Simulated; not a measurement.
# Br_F in MgF2 (P4_2/mnm): charge-transition levels and formation energies

Aim: at which Fermi levels does Br_F in MgF2 (P4_2/mnm) change its charge? The model is a cell of 72 host atoms with 1 F taken out and 1 Br put in.

Main program and level: unnamed code; place-levels on PBEsol runs: charge-transition levels and formation energies with image-charge correction and potential alignment at the atomic sites; PAW set soft_1.

### Step 1. The starting structure

The cell holds 72 atoms: 24 Mg, 47 F and 1 Br. Its edges and angles: a = 9.279 Å, b = 9.279 Å, c = 9.191 Å, α = 90.0°, β = 90.0°, γ = 90.0°. It derives from MgF2 (space group P4_2/mnm). Nearest the centre at fractional (0.402, 0.598, 0.500): Br28 at 0.00 Å, Mg25 at 1.99 Å, Mg62 at 2.00 Å, Mg68 at 2.00 Å, F48 at 2.58 Å, F29 at 2.82 Å, F15 at 2.82 Å, F35 at 2.82 Å.

Screening for the image-charge correction: ε∞ = (2.03, 2.03, 2.06), ε0 = (5.73, 5.73, 4.84), from a response run on this crystal (DFPT, PBEsol) at that run's own cell.

The cell's shortest repeat is 9.2 Å.

### Step 2. The runs of each charge state

Levels follow from differences of total energies between charge states, each relaxed by itself.

Random displacements of about 0.05 Å break the site symmetry at the start, so that the relaxation can reach a distorted minimum if there is one. Forces are taken at one point at (¼, ¼, ¼). The cell holds 1 electron more than the neutral one, with a uniform background that keeps it neutral on the whole. The electron count is odd, so at least one spin is unpaired; this run locks the moment at 1 μB.

The sampling was tested on the host first: at the k-points planned (1x1x1 shifted 0.25 0.25 0.25) its energy lies 0.000 eV an atom from the dense-mesh value, under the bound of 0.02 eV set for this test; that bounds the host's error, not the defect's.

One of the inputs; charge, spin and start change from state to state.

Contents of qm1_M1.relax/input.yaml:

```yaml
crystal:
  lattice:
    - [9.27873723, 0.0, 0.0]
    - [0.0, 9.27873723, 0.0]
    - [0.0, 0.0, 9.19092355]
  atoms:
    - { symbol: Mg, position: [0.25, 0.25, 0.16666667] }
    - { symbol: Mg, position: [0.0, 0.0, 0.0] }
[... 4 atom lines left out ...]
    - { symbol: Mg, position: [0.25, 0.25, 0.5] }
[... 1 atom line left out ...]
    - { symbol: F, position: [0.34826869, 0.34826869, 0.33333333] }
[... 2 atom lines left out ...]
    - { symbol: F, position: [0.09826869, 0.40173131, 0.5] }
[... 2 atom lines left out ...]
    - { symbol: F, position: [0.34826869, 0.34826869, 0.66666667] }
[... 3 atom lines left out ...]
    - { symbol: Mg, position: [0.25, 0.75, 0.16666667] }
[... 2 atom lines left out ...]
    - { symbol: F, position: [0.40173131, 0.59826869, 0.16666667] }
[... 2 atom lines left out ...]
    - { symbol: Mg, position: [0.25, 0.75, 0.5] }
[... 1 atom line left out ...]
    - { symbol: F, position: [0.34826869, 0.84826869, 0.33333333] }
    - { symbol: Br, position: [0.40173131, 0.59826869, 0.5] }
    - { symbol: F, position: [0.15173131, 0.65173131, 0.33333333] }
[... 3 atom lines left out ...]
    - { symbol: F, position: [0.34826869, 0.84826869, 0.66666667] }
    - { symbol: F, position: [0.40173131, 0.59826869, 0.83333333] }
    - { symbol: F, position: [0.15173131, 0.65173131, 0.66666667] }
[... 12 atom lines left out ...]
    - { symbol: F, position: [0.59826869, 0.40173131, 0.5] }
[... 12 atom lines left out ...]
    - { symbol: Mg, position: [0.75, 0.75, 0.5] }
    - { symbol: Mg, position: [0.5, 0.5, 0.33333333] }
[... 2 atom lines left out ...]
    - { symbol: F, position: [0.65173131, 0.65173131, 0.33333333] }
    - { symbol: F, position: [0.59826869, 0.90173131, 0.5] }
[... 1 atom line left out ...]
    - { symbol: Mg, position: [0.5, 0.5, 0.66666667] }
[... 2 atom lines left out ...]
    - { symbol: F, position: [0.65173131, 0.65173131, 0.66666667] }
    - { symbol: F, position: [0.59826869, 0.90173131, 0.83333333] }
  host:
    repeats: [2, 2, 3]
    atoms:
      - { symbol: Mg, position: [0.5, 0.5, 0.5] }
      - { symbol: Mg, position: [0.0, 0.0, 0.0] }
      - { symbol: F, position: [0.69653738, 0.69653738, 0.0] }
      - { symbol: F, position: [0.80346262, 0.19653738, 0.5] }
      - { symbol: F, position: [0.30346262, 0.30346262, 0.0] }
      - { symbol: F, position: [0.19653738, 0.80346262, 0.5] }
total_charge: -1
basis:
  ecutwfc: 420
  xc_grid: 2
hamiltonian:
  xc: pbesol
  pseudopotentials: { kind: paw, paw: { folder: soft_1 }, xc_functional: pbe }
kpoints:
  mp_grid: { grid: [1, 1, 1], shift: [0.25, 0.25, 0.25] }
magnetization:
  spin_polarized: true
  initial_magnetization: 1
  spin_locking: { lock_magnetization: hard }
scf:
  occupations: { method: fixed }
  max_iter: 100
output:
  forces: true
  charged_corrections:
    epsilon: [2.03, 2.03, 2.06]
    static_epsilon: [5.73, 5.73, 4.84]
    defect_position: [0.401731, 0.598269, 0.5]
relax:
  f_tol: 0.02
  max_steps: 80
  random_displacement: { amplitude: 0.05, seed: 8174 }
checkpoint:
  write: "../qm1_M1.relax.run"
  compress: false
  write_wavefunctions: true
  write_every: 100000
```

The run is started by

```
dft run input.yaml --threads 4 --pin off --max-ram 7536MiB --backend cpu --events-out ev --progress --plain --runs-dir out
```

The relaxed structure is kept and the sampling changed to a 2×2×2 shifted mesh.

The run of this state that the levels use, under PBEsol:

Contents of qm1_M1.point/input.yaml:

```yaml
crystal:
  checkpoint: "../qm1_M1.relax.run"
  host: checkpoint
total_charge: -1
basis:
  ecutwfc: 420
  xc_grid: 2
hamiltonian:
  xc: pbesol
  pseudopotentials: { kind: paw, paw: { folder: soft_1 }, xc_functional: pbe }
kpoints:
  mp_grid: { grid: [2, 2, 2], shift: [0.5, 0.5, 0.5] }
magnetization:
  spin_polarized: true
  initial_magnetization: 1
  spin_locking: { lock_magnetization: hard }
scf:
  occupations: { method: fermi_dirac, width: 0.01 }
  max_iter: 100
output:
  forces: true
  eigenvalues: true
  charged_corrections:
    epsilon: [2.03, 2.03, 2.06]
    static_epsilon: [5.73, 5.73, 4.84]
    defect_position: [0.401731, 0.598269, 0.5]
  eigenstates: { localisation: true }
  populations: true
  efg: {}
  band_densities: [{ bands: [v1, v1] }, { bands: [c1, c1] }]
  write_density: true
  write_potential: true
  volumetric_format: npy
checkpoint:
  read: "../qm1_M1.relax.run"
  write: "../qm1_M1.point.run"
  compress: false
  write_wavefunctions: false
  write_every: 100000
```

Relaxations under PBEsol at one point at (¼, ¼, ¼); times on 4 threads of Arm Neoverse V1, shared host:

| charge | moment (μB) | occupations | outcome | steps | largest displacement against the far atoms (Å) | time |
| --- | --- | --- | --- | --- | --- | --- |
| −1 | 1 | fixed | converged | 11 | 0.44 | 4.2 min |
| 0 | 0 | fixed | converged | 6 | 0.43 | 85 s |
| +1 | 1 | fixed | converged | 7 | 0.49 | 3.7 min |

Single points under PBEsol at a 2×2×2 shifted mesh; times on 4 threads of Arm Neoverse V1, shared host:

| charge | moment (μB) | occupations | outcome | time |
| --- | --- | --- | --- | --- |
| −1 | 1 | fermi-dirac | converged | 3.3 min |
| 0 | 0 | fermi-dirac | converged | 86 s |
| +1 | 1 | fermi-dirac | converged | 3.3 min |

Distances (Å) from Br28 to the nearest atoms after relaxation with PBEsol:

| charge | moment (μB) | 1. | 2. | 3. | 4. | 5. | 6. |
| --- | --- | --- | --- | --- | --- | --- | --- |
| −1 | 1 | Mg 2.32 | Mg 2.38 | Mg 2.38 | F 2.80 | F 2.90 | F 2.90 |
| 0 | 0 | Mg 2.32 | Mg 2.39 | Mg 2.39 | F 2.81 | F 2.86 | F 2.86 |
| +1 | 1 | Mg 2.37 | Mg 2.45 | Mg 2.45 | F 2.78 | F 2.84 | F 2.84 |

### Step 3. Placing the levels, PBEsol

A charged cell interacts with its images and the background, and its potential has another zero than the host's. place-levels removes the first by a point-charge model, screened by the static dielectric constant since the ions have relaxed around the charge, and the second by comparing potentials at atoms far from the defect.

The host is a run of the defect-free crystal in the same cutoffs, grids and k-points, so that basis and sampling errors cancel in part in the differences. Its band edges come from a run of the primitive cell that searches the zone for them. The host is run in a cell of 18 atoms on a matching mesh. Chemical potentials are energies per atom of F (F2 molecule) and Br (solid Br2 (Cmce)), run with the same functional and cutoff.

Contents of levels.point.yaml:

```yaml
host:
  run: host.point.run
  levels_from: { run: edges.point.run }
states: [qm1_M1.point.run, q0.point.run, qp1_M1.point.run]
geometry_from:
  qm1_M1.point.run: qm1_M1.relax.run
  q0.point.run: q0.relax.run
  qp1_M1.point.run: qp1_M1.relax.run
  host.point.run: host.relax.run
chemical_potentials:
  F:
    energy: -797.650638
    dataset: "<sha256 of the dataset>"
  Br:
    energy: -2736.484622
    dataset: "<sha256 of the dataset>"
epsilon: [2.03, 2.03, 2.06]
static_epsilon: [5.73, 5.73, 4.84]
vertical:
  - { from: qm1_M1.point.run, to: qm1_M1.point_neutral.run }
  - { from: qp1_M1.point.run, to: qp1_M1.point_neutral.run }
```

The run is started by

```
dft place-levels levels.point.yaml -- --threads 4 --pin off --max-ram 7536MiB
```

Numbers of over 12 decimals in the logs are rounded to 6 here.

What it wrote:

```text
[... repeated set-up lines and file paths are left out, and long positions are rounded to six places ...]
(+1/0) 0.935 eV above the valence edge, 5.952 eV under the conduction edge
(0/-1) 6.936 eV above the valence edge (+7.772 eV without the band-filling correction), in the conduction band
formation energy of charge +1: +4.280 eV with the Fermi level at the valence edge
formation energy of charge 0: +5.215 eV with the Fermi level at the valence edge
formation energy of charge -1: +12.151 eV with the Fermi level at the valence edge
vertical -1 to 0: no energy, since no alignment is typed
  the change from vertical[0].from (qm1_M1.point.run) to vertical[0].to (qm1_M1.point_neutral.run): by its potential at epsilon [2.03, 2.03, 2.06] it is spread over the cell along a vector, with an rms radius of about 6.7 Å (3.5 3.6 4.4 Å across the planes of [...]
vertical +1 to 0: no energy, since no alignment is typed
  the change from vertical[1].from (qp1_M1.point.run) to vertical[1].to (qp1_M1.point_neutral.run): by its potential at epsilon [2.03, 2.03, 2.06] it stands at 0.388 0.607 0.500, with an rms radius of about 1.8 Å (1.1 1.1 0.9 Å across the planes of the cell's [...]
  edges by pbesol of host.levels_from (edges.point.run), its mesh sampled to repeats of 27.57 Å (the valence edge +0.099 eV and the conduction edge -0.585 eV from those of the host's own run), gap 6.887 eV; the host is sampled to repeats of 26.12 Å
  the defect's cells are sampled to repeats of 26.12 Å, like sampling
  charge +1: -86367.5315 eV with its correction of +0.613 eV, at epsilon [5.73, 5.73, 4.84], aligned at sites: +0.2056 eV, mean over 39 atomic sites at or beyond 4.60 Å from the defect at [0.4017, 0.5983, 0.5000], with +0.000000 for the charge's moments and [...]
  charge 0: +0.000 eV for its dipole among its images, +0.000 omitted
  charge -1: -86354.4137 eV with its correction of +0.033 eV, at epsilon [5.73, 5.73, 4.84], aligned at sites: +0.3739 eV, mean over 39 atomic sites at or beyond 4.60 Å from the defect at [0.4017, 0.5983, 0.5000], with +0.000000 for the charge's moments and [...]
  of states[2] (qp1_M1.point.run): its displacements don't fall off away from the defect: farther atoms stand 0.079 Å off the host's places. [...]
  of states[1] (q0.point.run): its displacements don't fall off away from the defect: farther atoms stand 0.064 Å off the host's places. [...]
  of states[0] (qm1_M1.point.run): it parts from the run at its places by a charge that spreads by about 4.4 Å along one vector (1.6 Å or more is wide), by its potential at epsilon [2.03, 2.03, 2.06], taken for that of held ions (one typed too small widens [...]
  of vertical[0].from (qm1_M1.point.run): its displacements don't fall off away from the defect: farther atoms stand 0.067 Å off the host's places. [...]
  of vertical[0].to (qm1_M1.point_neutral.run): its displacements don't fall off away from the defect: farther atoms stand 0.067 Å off the host's places. [...]
  of vertical[1].from (qp1_M1.point.run): its displacements don't fall off away from the defect: farther atoms stand 0.079 Å off the host's places. [...]
  of vertical[1].to (qp1_M1.point_neutral.run): its displacements don't fall off away from the defect: farther atoms stand 0.079 Å off the host's places. [...]
```

Elapsed: 0.4 s, on 4 threads of Arm Neoverse V1, shared host.

Levels between the charges placed, in eV above the valence top:

|  | gap (eV) | (+1/0) | (0/−1) |
| --- | --- | --- | --- |
| PBEsol | 6.89 | 0.94 | 6.94 |

Corrections by state:

| charge | moment (μB) | image terms and alignment (eV) | band filling (eV) | ε used | over the lowest of its charge, as the program ranks them, band filling apart (eV) |
| --- | --- | --- | --- | --- | --- |
| +1 | 1.0 | 0.613 | - | principal values (4.84, 5.73, 5.73) | 0.000 |
| 0 | 0.0 | 0.000 | - | - | 0.000 |
| −1 | 1.0 | 0.033 | -0.836 | principal values (4.84, 5.73, 5.73) | 0.000 |

The charged structures listed were also run neutral, and place-levels reads from each pair, by the potential or the spins, how wide the charge is by which they differ; that can be the carrier of either run.

| charge | rms radius (Å) | spread where it is widest against the cell (Å) | wide from (Å) | reading |
| --- | --- | --- | --- | --- |
| +1 | 1.8 | 1.14 | 1.61 | narrow |
| −1 | 6.7 | 4.44 | 1.59 | wide |

The neutral runs of these pairs need not share the spin of the lowest neutral state, and very wide values only mean spread over the cell.

From the program's caveats on the states, each cut to its opening words:

- charge +1 (1 μB): its displacements don't fall off away from the defect: farther atoms stand 0.079 Å off the host's places
- charge +1 (1 μB), −1 (1 μB): flagged: stability check not made
- charge 0: its displacements don't fall off away from the defect: farther atoms stand 0.064 Å off the host's places
- charge −1 (1 μB): it parts from the run at its places by a charge that spreads by about 4.4 Å along one vector (1.6 Å or more is wide), by its potential at epsilon [2.03, 2.03, [...]
- charge −1 (1 μB): a band-filling correction moves a carrier to the host's band edge, which changes its energy by -0.836 eV
- charge −1 (1 μB): its displacements don't fall off away from the defect: farther atoms stand 0.067 Å off the host's places

The host's formation energy from the elements is -3.531 eV per atom; it sets how far the chemical potentials can move.

Limit set by the element alone; other compounds of these elements are not counted. Chemical potentials from the elements' reference states: F 0.00 eV, Mg -10.59 eV, Br 0.00 eV. Formation energies (F-rich), with the Fermi level at the valence top and at the conduction bottom (gap 6.89 eV):

| charge | at valence top (eV) | at conduction bottom (eV) | correction included (eV) |
| --- | --- | --- | --- |
| +1 | 4.28 | 11.17 | 0.61 |
| 0 | 5.22 | 5.22 | 0.00 |
| −1 | 12.15 | 5.26 | -0.80 |

```
Fermi level (eV)  lowest formation energy (eV)
            0.00                          4.28
            0.63                          4.91
            1.25                          5.22
            1.88                          5.22
            2.50                          5.22
            3.13                          5.22
            3.76                          5.22
            4.38                          5.22
            5.01                          5.22
            5.64                          5.22
            6.26                          5.22
            6.89                          5.22
```

Limit set by the element alone; other compounds of these elements are not counted. Chemical potentials from the elements' reference states: Mg 0.00 eV, F -5.30 eV, Br 0.00 eV. Formation energies (Mg-rich), with the Fermi level at the valence top and at the conduction bottom (gap 6.89 eV):

| charge | at valence top (eV) | at conduction bottom (eV) | correction included (eV) |
| --- | --- | --- | --- |
| +1 | -1.02 | 5.87 | 0.61 |
| 0 | -0.08 | -0.08 | 0.00 |
| −1 | 6.85 | -0.03 | -0.80 |

| Fermi level (eV) | lowest formation energy (eV) |
| --- | --- |
| 0.00 | -1.02 |
| 0.63 | -0.39 |
| 1.25 | -0.08 |
| 1.88 | -0.08 |
| 2.50 | -0.08 |
| 3.13 | -0.08 |
| 3.76 | -0.08 |
| 4.38 | -0.08 |
| 5.01 | -0.08 |
| 5.64 | -0.08 |
| 6.26 | -0.08 |
| 6.89 | -0.08 |

### Step 4. The same at the relaxations' own k-points

The relaxations' own energies give the levels at their sampling, for comparison.

Contents of levels.relax_mesh.yaml:

```yaml
host:
  run: host.relax.run
  levels_from: { run: edges.relax.run }
states: [qm1_M1.relax.run, q0.relax.run, qp1_M1.relax.run]
chemical_potentials:
  F:
    energy: -797.650638
    dataset: "<sha256 of the dataset>"
  Br:
    energy: -2736.484622
    dataset: "<sha256 of the dataset>"
```

The run is started by

```
dft place-levels levels.relax_mesh.yaml -- --threads 4 --pin off --max-ram 7536MiB
```

What it wrote:

```text
(+1/0) 0.933 eV above the valence edge, 5.954 eV under the conduction edge
[...]
formation energy of charge +1: +4.282 eV with the Fermi level at the valence edge
formation energy of charge 0: +5.215 eV with the Fermi level at the valence edge
formation energy of charge -1: +12.151 eV with the Fermi level at the valence edge
  edges by pbesol of host.levels_from (edges.relax.run), its mesh sampled to repeats of 27.57 Å (the valence edge +0.099 eV and the conduction edge -0.585 eV from those of the host's own run), gap 6.887 eV; the host is sampled to repeats of 13.06 Å
[... the lines on each state left out ...]
```

Elapsed: 0.15 s, on 4 threads.

Levels between neighbouring charges, in eV above the valence top:

|  | gap (eV) | (+1/0) | (0/−1) |
| --- | --- | --- | --- |
| one point at (¼, ¼, ¼) | 6.89 | 0.93 | 6.94 |
| a 2×2×2 shifted mesh | 6.89 | 0.94 | 6.94 |

Going from one point at (¼, ¼, ¼) to a 2×2×2 shifted mesh moves the levels that carry no band-filling term by up to 0.00 eV and formation energies against the elements by up to 0.00 eV; band-filling terms, which differ between samplings, are in these energies.

### Step 5. Results

| Quantity | Value |
| --- | --- |
| gap of the host | 6.89 eV (PBEsol) |
| level (plus 1/0) | 0.94 eV above the valence top |
| level (0/minus 1) | 6.94 eV above the valence top, past the conduction bottom (7.77 eV above the valence top without the band-filling term) |
| lowest of the charges placed, just above the valence top (0.02 eV) | +1 |
| lowest of the charges placed, just below the conduction bottom (0.02 eV) | 0 |
| lowest formation energy at mid-gap of the charges run, F-rich | 5.22 eV |
| lowest formation energy at mid-gap of the charges run, Mg-rich | -0.08 eV |

In words: Of the charges placed (−1, 0 and +1), the lowest changes at 0.94 eV (+1/0) above the valence top, in a gap of 6.89 eV. Charges above +1 were not placed, so these runs say nothing of levels that involve them. States placed: +1 at 1 μB; 0 at 0 μB; −1 at 1 μB. Other spin states or structures, where not listed, weren't placed. The program finds carriers beyond a band edge of the host and adds a band-filling term at charge −1 (-0.84 eV); steps to such a charge show no bound level, and a defect level inside a band would be read the same way. Br is taken at its element; compounds, which aren't counted here, bound the chemical potentials and would shift these formation energies. The lowest formation energy (Mg-rich) is negative across the gap, so the defect would form by itself: these chemical potentials lie beyond what competing compounds allow, or the host is unstable against it. Going from one point at (¼, ¼, ¼) to a 2×2×2 shifted mesh moves the levels that carry no band-filling term by up to 0.00 eV and formation energies against the elements by up to 0.00 eV; band-filling terms, which differ between samplings, are in these energies. Keep in mind: PBEsol makes the gap too small and tends to spread out bound carriers; where a gas molecule sets a chemical potential or the host's formation energy, its binding is uncorrected.

[Logs are printed without paths, hosts, clocks, repeated set-up lines and the standing remarks that a program may print on its own settings, such as how far it seeks lower states.]

[Hosts, paths, dates, database ids (printed as entryN), source tags and the programs' standing remarks are cut or masked in the printed files.]

[Where a table of states has a column of steps, it counts the stored structures, which are thinned; the runs took as many ionic steps or more.]

[A defect's name tells the site on which it was built; relaxed atoms can leave that site.]

[For some hosts the program warned that the k-mesh of the response run may be too coarse for force constants and the static dielectric constant; such warnings are not shown here.]
